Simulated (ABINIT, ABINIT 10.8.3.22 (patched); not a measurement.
## How the form of the self-energy moves the gap of KF (Carobbiite)

Wanted: the gap of KF (Carobbiite) under several approximations, with cost.

Program: ABINIT 10.8.3.22 (patched build). Level of theory: PBE and many-body steps on it, plane waves. Results are calculated unless marked as measured.

## Step 1: The starting structure

It takes space group Fm-3m (No. 225, cubic). The conventional cell has a = 5.344 Å, b = 5.344 Å, c = 5.344 Å, α = 90.00°, β = 90.00°, γ = 90.00°. K has 6 F at 2.67 Å nearest. Nearest to F lie 6 K at 2.67 Å. Farther neighbours and most contacts between anions are not listed.

The cell and positions come from the Crystallography Open Database and are kept as given unless a step says otherwise.

## Step 2: Empty states on the mesh, 4×4×4 mesh, 52 bands

This step: ABINIT 10.8.3.22 (patched build); DFT, PBE, plane waves, norm-conserving pseudopotentials.

The sums over transitions need many empty states on a uniform mesh; this step solves for them.

Contents of run.abi:

```
acell 3*1.0 Angstrom
rprim 
  -0.000000000000 2.671850000000 2.671850000000
  2.671850000000 -0.000000000000 2.671850000000
  2.671850000000 2.671850000000 0.000000000000
ntypat 2
znucl 19 9
natom 2
typat 1 2
xred 
  0.000000000000 0.000000000000 0.000000000000
  0.500000000000 0.500000000000 0.500000000000
pp_dirpath "pseudos"
pseudos "K.upf, F.upf"
ecut 36
ngkpt 4 4 4
nshiftk 1
shiftk 0 0 0
kptopt 1
chksymbreak 0
iscf -2
irdden 1
istwfk *1
nband 52
nbdbuf 4
tolwfr 1e-09
nstep 60
prtvol 0
indata_prefix "in"
outdata_prefix "out"
tmpdata_prefix "tmp"
```

On the command line:

```bash
abinit run.abi > log
```

Numbers of over 12 decimals in the logs are rounded to 6 here.

What it wrote:

```text
.Version 10.8.3.22 of ABINIT. v10.8.2 released Aug 2026.

 Symmetries : space group Fm -3 m (#225); Bravais cF (face-center cubic)
[... echo of the input left out ...]
== DATASET  1 ==================================================================
-   mpi_nproc: 1, omp_nthreads: -1 (-1 if OMP is not activated)

--- !DatasetInfo
iteration_state: {dtset: 1, }
dimensions: {natom: 2, nkpt: 8, mband: 52, nsppol: 1, nspinor: 1, nspden: 1, mpw: 2685, }
cutoff_energies: {ecut:  36.0, pawecutdg:  -1.0, }
[...]
1.53623    1.62043    1.62043    1.62043    1.89414    1.89414    1.89414    1.92160
   1.94238    1.94238    1.94238    1.98379    1.98379    1.98379    2.04032    2.04032
   2.04032    2.06934    2.06934    2.06934
 prteigrs : prtvol=0 or 1, do not print more k-points.

== END DATASET(S) ==============================================================
================================================================================

 -outvars: echo values of variables after computation  --------
            nband          52
             nkpt           8
          spgroup         225
 [... the other variables as echoed above ...]

 Calculation completed.
```

Wall time 18 s (1 MPI rank of Arm Neoverse V2, shared host); peak memory 0.07 GiB.

This step gave:

| Property | Result |
| --- | --- |
| gap | 6.200 eV |
| k of the valence top | 0, 0, 0 |
| k of the conduction bottom | 0, 0, 0 |
| least direct gap | 6.200 eV |
| k points computed | 8 |
| lowest point of the top converged band, above the valence top | 54.9869 eV |

On this mesh the gap is 6.200 eV.

The density comes from a self-consistent run that is not shown.

## Step 3: Screening, 4×4×4 mesh, 48 bands, screening to 122.5 eV

The RPA dielectric matrix is built and inverted for each q.

This step: RPA screening on PBE, plane waves, norm-conserving pseudopotentials.

run.abi: that of step 2 with these lines changed.

```diff
@@ -20,10 +20,11 @@
 chksymbreak 0
-iscf -2
-irdden 1
 istwfk *1
-nband 52
-nbdbuf 4
-tolwfr 1e-09
-nstep 60
-prtvol 0
+occopt 1
+irdwfk 1
+optdriver 3
+nband 48
+ecuteps 4.5
+inclvkb 2
+awtr 1
+symchi 1
 indata_prefix "in"
```

On the command line:

```bash
abinit run.abi > log
```

What it wrote:

```text
.Version 10.8.3.22 of ABINIT. v10.8.2 released Aug 2026.

 Symmetries : space group Fm -3 m (#225); Bravais cF (face-center cubic)
[... echo of the input left out ...]
== DATASET  1 ==================================================================
-   mpi_nproc: 1, omp_nthreads: -1 (-1 if OMP is not activated)

--- !DatasetInfo
iteration_state: {dtset: 1, }
dimensions: {natom: 2, nkpt: 8, mband: 48, nsppol: 1, nspinor: 1, nspden: 1, mpw: 2685, }
cutoff_energies: {ecut:  36.0, pawecutdg:  -1.0, }
electrons: {nelect:   1.60000000E+01, charge:   0.00000000E+00, occopt:   1.00000000E+00, tsmear:   1.00000000E-02, }

 SCREENING: Calculation of the susceptibility and dielectric matrices

 Based on a program developped by R.W. Godby, V. Olevano, G. Onida, and L. Reining.
 Incorporated in ABINIT by V. Olevano, G.-M. Rignanese, and M. Torrent.
.Using double precision arithmetic ; gwpc =  8

[... cell and pseudopotentials left out ...]
--------------------------------------------------------------------------------

 ==== K-mesh for the wavefunctions ====
 Number of points in the irreducible wedge :     8
[... list of points left out ...]
 Together with 48 symmetry operations and time-reversal symmetry
 yields    64 points in the full Brillouin Zone.

 ==== Q-mesh for the screening function ====
 Number of points in the irreducible wedge :     8
[... list of points left out ...]
 Together with 48 symmetry operations and time-reversal symmetry
 yields    64 points in the full Brillouin Zone.

 setmesh: FFT mesh size selected  =    25x   25x   25
          total number of points  =        15625

 vcoul_init : cutoff-mode = AUXILIARY_FUNCTION
 q-points for optical limit:   1
     1)      0.000010    0.000020    0.000030

- screening: taking advantage of time-reversal symmetry
- Maximum band index for partially occupied states nbvw = 8
- Remaining bands to be divided among processors   nbcw = 40
- Number of bands treated by each node ~40

 Number of electrons calculated from density =   16.0000; Expected =   16.0000
 average of density, n =  0.062152
 r_s =    1.5661
 omega_plasma =   24.0483 [eV]

 calculating chi0 at frequencies [eV] :
  1    0.000000E+00    0.000000E+00
  2    0.000000E+00    2.404829E+01

--------------------------------------------------------------------------------
  q-point number  1        q = ( 0.000000, 0.000000, 0.000000) [r.l.u.]
--------------------------------------------------------------------------------
[... chi0 elements left out ...]
 For q-point:  0.000010 0.000020 0.000030
  dielectric constant =   1.8936
  dielectric constant without local fields =   2.0933

  Average fulfillment of the sum rule on Im[epsilon] for q-point    1 :     47.00  [%]
[... wings left out ...]
  q-point number  2        q = ( 0.250000, 0.000000, 0.000000) [r.l.u.]
--------------------------------------------------------------------------------
[... chi0 elements left out ...]
  Average fulfillment of the sum rule on Im[epsilon] for q-point    2 :     61.72  [%]

 [... 6 further q-points ...]
```

The job ended after 14 s (1 MPI rank; peak memory 0.18 GiB).

Numbers from this step:

| Item | Value |
| --- | --- |
| ε∞ with local fields, on this mesh, along the program's q direction | 1.894 |
| the same without local fields | 2.093 |
| plasma frequency | 24.05 eV |
| plane waves in the screening matrix | 113 |

Local fields lower ε∞ by 10 %. On a Γ-centred mesh this coarse the value itself is usually too large, while a short band sum pulls it down.

## Step 4: G0W0, Godby-Needs plasmon pole

The self-energy is evaluated for the states that the input lists, and the levels follow from it, in one-shot runs by the linearised quasiparticle equation.

This step: G0W0 on PBE, plane waves, norm-conserving pseudopotentials.

run.abi: that of step 3 with these lines changed.

```diff
@@ -23,8 +23,15 @@
 irdwfk 1
-optdriver 3
+optdriver 4
 nband 48
+gwcalctyp 0
+ecutsigx 36
+symsigma 1
+nkptgw 1
+kptgw 
+  0.0000000000 0.0000000000 0.0000000000
+bdgw 
+  6 12
 ecuteps 4.5
-inclvkb 2
-awtr 1
-symchi 1
+irdscr 1
+ppmodel 1
 indata_prefix "in"
```

On the command line:

```bash
abinit run.abi > log
```

What it wrote:

```text
.Version 10.8.3.22 of ABINIT. v10.8.2 released Aug 2026.

 Symmetries : space group Fm -3 m (#225); Bravais cF (face-center cubic)
[... echo of the input left out ...]
== DATASET  1 ==================================================================
-   mpi_nproc: 1, omp_nthreads: -1 (-1 if OMP is not activated)

--- !DatasetInfo
iteration_state: {dtset: 1, }
dimensions: {natom: 2, nkpt: 8, mband: 48, nsppol: 1, nspinor: 1, nspden: 1, mpw: 2685, }
cutoff_energies: {ecut:  36.0, pawecutdg:  -1.0, }
electrons: {nelect:   1.60000000E+01, charge:   0.00000000E+00, occopt:   1.00000000E+00, tsmear:   1.00000000E-02, }

 SIGMA: Calculation of the GW corrections

 Based on a program developped by R.W. Godby, V. Olevano, G. Onida, and L. Reining.
 Incorporated in ABINIT by V. Olevano, G.-M. Rignanese, and M. Torrent.
.Using double precision arithmetic ; gwpc =  8

[... cell and pseudopotentials left out ...]
--------------------------------------------------------------------------------

 ==== K-mesh for the wavefunctions ====
 Number of points in the irreducible wedge :     8
[... list of points left out ...]
 Together with 48 symmetry operations and time-reversal symmetry
 yields    64 points in the full Brillouin Zone.

 ==== Q-mesh for screening function ====
 Number of points in the irreducible wedge :     8
[... list of points left out ...]
 Together with 48 symmetry operations and time-reversal symmetry
 yields    64 points in the full Brillouin Zone.

 vcoul_init : cutoff-mode = AUXILIARY_FUNCTION
 q-points for optical limit:   1
     1)      0.000010    0.000020    0.000030
 setmesh: FFT mesh size selected  =    40x   40x   40
          total number of points  =        64000

 Number of electrons calculated from density =   16.0000; Expected =   16.0000
 average of density, n =  0.062152
 r_s =    1.5661
 omega_plasma =   24.0483 [eV]

 === KS Band Gaps ===
  >>>> For spin  1
   Minimum direct gap =   6.1994 [eV], located at k-point      :   0.0000  0.0000  0.0000
   Fundamental gap    =   6.1994 [eV], Top of valence bands at :   0.0000  0.0000  0.0000
                                       Bottom of conduction at :   0.0000  0.0000  0.0000
 SIGMA fundamental parameters:
 PLASMON POLE MODEL  1
 number of plane-waves for SigmaX                 2685
 number of plane-waves for SigmaC and W            113
 number of plane-waves for wavefunctions          2685
 number of bands                                    48
 number of independent spin polarizations            1
 number of spinorial components                      1
 number of k-points in IBZ                           8
 number of q-points in IBZ                           8
 number of symmetry operations                      48
 number of k-points in BZ                           64
 number of q-points in BZ                           64
 number of frequencies for dSigma/dE                 9
 frequency step for dSigma/dE [eV]                0.25
 number of omega for Sigma on real axis              0
 max omega for Sigma on real axis  [eV]           0.00
 zcut for avoiding poles [eV]                     0.10

 EPSILON^-1 parameters (SCR file):
 dimension of the eps^-1 matrix on file            113
 dimension of the eps^-1 matrix used               113
 number of plane-waves for wavefunctions          2685
 number of bands                                    48
 number of q-points in IBZ                           8
 number of frequencies                               2
 number of real frequencies                          1
 number of imag frequencies                          1

 matrix elements of self-energy operator (all in [eV])

 Perturbative Calculation

--- !SelfEnergy_ee
iteration_state: {dtset: 1, }
kpoint     : [   0.000,    0.000,    0.000, ]
spin       : 1
KS_gap     :    6.199
QP_gap     :    9.541
Delta_QP_KS:    3.342
data: !SigmaeeData |
     Band     E0 <VxcDFT>   SigX SigC(E0)      Z dSigC/dE  Sig(E)    E-E0       E
        6   0.131 -21.899 -29.492   4.921   0.814  -0.229 -24.074  -2.175  -2.045
        7   0.131 -21.899 -29.492   4.921   0.814  -0.229 -24.074  -2.175  -2.045
        8   0.131 -21.899 -29.492   4.921   0.814  -0.229 -24.074  -2.175  -2.045
        9   6.330  -7.969  -4.003  -2.671   0.900  -0.111  -6.803   1.167   7.497
       10  10.825 -10.841  -4.968  -2.719   0.894  -0.119  -8.022   2.819  13.644
       11  10.825 -10.841  -4.968  -2.719   0.894  -0.119  -8.022   2.819  13.644
       12  10.825 -10.841  -4.968  -2.719   0.894  -0.119  -8.022   2.819  13.644

== END DATASET(S) ==============================================================
================================================================================

 -outvars: echo values of variables after computation  --------
           etotal      0.0000000000E+00
            nband          48
             nkpt           8
          spgroup         225
 [... the other variables as echoed above ...]

 Calculation completed.
```

The job ended after 3.7 s (1 MPI rank; peak memory 0.18 GiB).

Numbers from this step:

```
G0W0 gap on the points computed              : 9.542 eV
starting gap on the mesh                     : 6.200 eV
k of the valence top                         : 0, 0, 0
k of the conduction bottom                   : 0, 0, 0
Z at the valence top                         : 0.814
Z at the conduction bottom                   : 0.9
least direct G0W0 gap on the computed points : 9.542 eV
```

The gap on the mesh goes from 6.20 eV to 9.54 eV, a correction of +3.34 eV.

## Step 5: G0W0, Hybertsen-Louie plasmon pole

run.abi: that of step 4 with these lines changed.

```diff
@@ -35,3 +35,3 @@
 irdscr 1
-ppmodel 1
+ppmodel 2
 indata_prefix "in"
```

On the command line:

```bash
abinit run.abi > log
```

What it wrote:

```text
.Version 10.8.3.22 of ABINIT. v10.8.2 released Aug 2026.

 Symmetries : space group Fm -3 m (#225); Bravais cF (face-center cubic)
[... echo of the input left out ...]
== DATASET  1 ==================================================================
-   mpi_nproc: 1, omp_nthreads: -1 (-1 if OMP is not activated)

--- !DatasetInfo
iteration_state: {dtset: 1, }
dimensions: {natom: 2, nkpt: 8, mband: 48, nsppol: 1, nspinor: 1, nspden: 1, mpw: 2685, }
cutoff_energies: {ecut:  36.0, pawecutdg:  -1.0, }
electrons: {nelect:   1.60000000E+01, charge:   0.00000000E+00, occopt:   1.00000000E+00, tsmear:   1.00000000E-02, }

 SIGMA: Calculation of the GW corrections

 Based on a program developped by R.W. Godby, V. Olevano, G. Onida, and L. Reining.
 Incorporated in ABINIT by V. Olevano, G.-M. Rignanese, and M. Torrent.
.Using double precision arithmetic ; gwpc =  8

[... cell and pseudopotentials left out ...]
--------------------------------------------------------------------------------

 ==== K-mesh for the wavefunctions ====
 Number of points in the irreducible wedge :     8
[... list of points left out ...]
 Together with 48 symmetry operations and time-reversal symmetry
 yields    64 points in the full Brillouin Zone.

 ==== Q-mesh for screening function ====
 Number of points in the irreducible wedge :     8
[... list of points left out ...]
 Together with 48 symmetry operations and time-reversal symmetry
 yields    64 points in the full Brillouin Zone.

 vcoul_init : cutoff-mode = AUXILIARY_FUNCTION
 q-points for optical limit:   1
     1)      0.000010    0.000020    0.000030
 setmesh: FFT mesh size selected  =    40x   40x   40
          total number of points  =        64000

 Number of electrons calculated from density =   16.0000; Expected =   16.0000
[...]
number of q-points in BZ                           64
 number of frequencies for dSigma/dE                 9
 frequency step for dSigma/dE [eV]                0.25
 number of omega for Sigma on real axis              0
 max omega for Sigma on real axis  [eV]           0.00
 zcut for avoiding poles [eV]                     0.10

 EPSILON^-1 parameters (SCR file):
 dimension of the eps^-1 matrix on file            113
 dimension of the eps^-1 matrix used               113
 number of plane-waves for wavefunctions          2685
 number of bands                                    48
 number of q-points in IBZ                           8
 number of frequencies                               2
 number of real frequencies                          1
 number of imag frequencies                          1

 matrix elements of self-energy operator (all in [eV])

 Perturbative Calculation

--- !SelfEnergy_ee
iteration_state: {dtset: 1, }
kpoint     : [   0.000,    0.000,    0.000, ]
spin       : 1
KS_gap     :    6.199
QP_gap     :   10.104
Delta_QP_KS:    3.905
data: !SigmaeeData |
     Band     E0 <VxcDFT>   SigX SigC(E0)      Z dSigC/dE  Sig(E)    E-E0       E
        6   0.131 -21.899 -29.492   4.353   0.881  -0.135 -24.755  -2.856  -2.726
        7   0.131 -21.899 -29.492   4.353   0.881  -0.135 -24.755  -2.856  -2.726
        8   0.131 -21.899 -29.492   4.353   0.881  -0.135 -24.755  -2.856  -2.726
        9   6.330  -7.969  -4.003  -2.833   0.925  -0.081  -6.921   1.049   7.379
       10  10.825 -10.841  -4.968  -2.923   0.921  -0.085  -8.123   2.718  13.543
       11  10.825 -10.841  -4.968  -2.923   0.921  -0.085  -8.123   2.718  13.543
       12  10.825 -10.841  -4.968  -2.923   0.921  -0.085  -8.123   2.718  13.543

== END DATASET(S) ==============================================================
================================================================================

 -outvars: echo values of variables after computation  --------
           etotal      0.0000000000E+00
            nband          48
             nkpt           8
          spgroup         225
 [... the other variables as echoed above ...]

 Calculation completed.
```

Wall time 3.6 s (1 MPI rank); peak memory 0.19 GiB.

This step gave:

| Quantity | Value |
| --- | --- |
| G0W0 gap on the points computed | 10.11 eV |
| starting gap on the mesh | 6.200 eV |
| k of the valence top | 0, 0, 0 |
| k of the conduction bottom | 0, 0, 0 |
| Z at the valence top | 0.881 |
| Z at the conduction bottom | 0.925 |
| least direct G0W0 gap on the computed points | 10.11 eV |

Against G0W0 in ABINIT (4×4×4 mesh, 48 bands, screening to 122.5 eV, Godby-Needs plasmon pole), the gap moves by +0.563 eV.

## Step 6: G0W0, von der Linden-Horsch plasmon pole

run.abi: that of step 5 with these lines changed.

```diff
@@ -35,3 +35,3 @@
 irdscr 1
-ppmodel 2
+ppmodel 3
 indata_prefix "in"
```

On the command line:

```bash
abinit run.abi > log
```

What it wrote:

```text
.Version 10.8.3.22 of ABINIT. v10.8.2 released Aug 2026.

 Symmetries : space group Fm -3 m (#225); Bravais cF (face-center cubic)
[... echo of the input left out ...]
== DATASET  1 ==================================================================
-   mpi_nproc: 1, omp_nthreads: -1 (-1 if OMP is not activated)

--- !DatasetInfo
iteration_state: {dtset: 1, }
dimensions: {natom: 2, nkpt: 8, mband: 48, nsppol: 1, nspinor: 1, nspden: 1, mpw: 2685, }
cutoff_energies: {ecut:  36.0, pawecutdg:  -1.0, }
[...]
10  10.825 -10.841  -4.968  -2.885   0.941  -0.063  -8.030   2.811  13.636
       11  10.825 -10.841  -4.968  -2.885   0.941  -0.063  -8.030   2.811  13.636
       12  10.825 -10.841  -4.968  -2.885   0.941  -0.063  -8.030   2.811  13.636

== END DATASET(S) ==============================================================
================================================================================

 -outvars: echo values of variables after computation  --------
           etotal      0.0000000000E+00
            nband          48
             nkpt           8
          spgroup         225
 [... the other variables as echoed above ...]

 Calculation completed.
```

Run time: 2.8 s. Hardware: 1 MPI rank; peak memory 0.19 GiB.

Numbers from this step:

```yaml
g0w0_gap_on_the_points_computed: 9.729 eV
starting_gap_on_the_mesh: 6.200 eV
k_of_the_valence_top: 0, 0, 0
k_of_the_conduction_bottom: 0, 0, 0
least_direct_g0w0_gap_on_the_computed_points: 9.729 eV
```

Against G0W0 in ABINIT (4×4×4 mesh, 48 bands, screening to 122.5 eV, Godby-Needs plasmon pole), the gap moves by +0.187 eV.

## Step 7: G0W0, Engel-Farid plasmon pole

run.abi: that of step 6 with these lines changed.

```diff
@@ -35,3 +35,3 @@
 irdscr 1
-ppmodel 3
+ppmodel 4
 indata_prefix "in"
```

On the command line:

```bash
abinit run.abi > log
```

What it wrote:

```text
.Version 10.8.3.22 of ABINIT. v10.8.2 released Aug 2026.

 Symmetries : space group Fm -3 m (#225); Bravais cF (face-center cubic)
[... echo of the input left out ...]
== DATASET  1 ==================================================================
-   mpi_nproc: 1, omp_nthreads: -1 (-1 if OMP is not activated)

--- !DatasetInfo
iteration_state: {dtset: 1, }
dimensions: {natom: 2, nkpt: 8, mband: 48, nsppol: 1, nspinor: 1, nspden: 1, mpw: 2685, }
cutoff_energies: {ecut:  36.0, pawecutdg:  -1.0, }
[...]
10  10.825 -10.841  -4.968  -2.757   0.902  -0.108  -8.029   2.812  13.636
       11  10.825 -10.841  -4.968  -2.757   0.902  -0.108  -8.029   2.812  13.636
       12  10.825 -10.841  -4.968  -2.757   0.902  -0.108  -8.029   2.812  13.636

== END DATASET(S) ==============================================================
================================================================================

 -outvars: echo values of variables after computation  --------
           etotal      0.0000000000E+00
            nband          48
             nkpt           8
          spgroup         225
 [... the other variables as echoed above ...]

 Calculation completed.
```

It took 2.8 s on 1 MPI rank; peak memory 0.19 GiB.

This step gave:

```
G0W0 gap on the points computed              : 9.525 eV
starting gap on the mesh                     : 6.200 eV
k of the valence top                         : 0, 0, 0
k of the conduction bottom                   : 0, 0, 0
least direct G0W0 gap on the computed points : 9.525 eV
```

Against G0W0 in ABINIT (4×4×4 mesh, 48 bands, screening to 122.5 eV, Godby-Needs plasmon pole), the gap moves by −0.017 eV.

(Part 1 of 2 ends here.)

[Paths, hosts, dates, memory and timing lines, banners, echoed tables and standing remarks are left out of the program output.]

[Logs are printed without paths, hosts, clocks, repeated set-up lines and the standing remarks that a program may print on its own settings, such as how far it seeks lower states.]

[Runs of the session that timed out or met a known fault of the program may be left out.]

[Hosts, paths, dates, database ids (printed as entryN), source tags and the programs' standing remarks are cut or masked in the printed files.]

[G0W0 gaps are taken among the corrected bands and points alone; a level outside them can change the order at an edge.]

[Where the unnamed code stands beside ABINIT at settings called matched, ABINIT's density can come from a denser mesh and the files from another edition; pairs whose starting gaps differed by over 0.03 eV were left out, so agreement reads better than it is.]
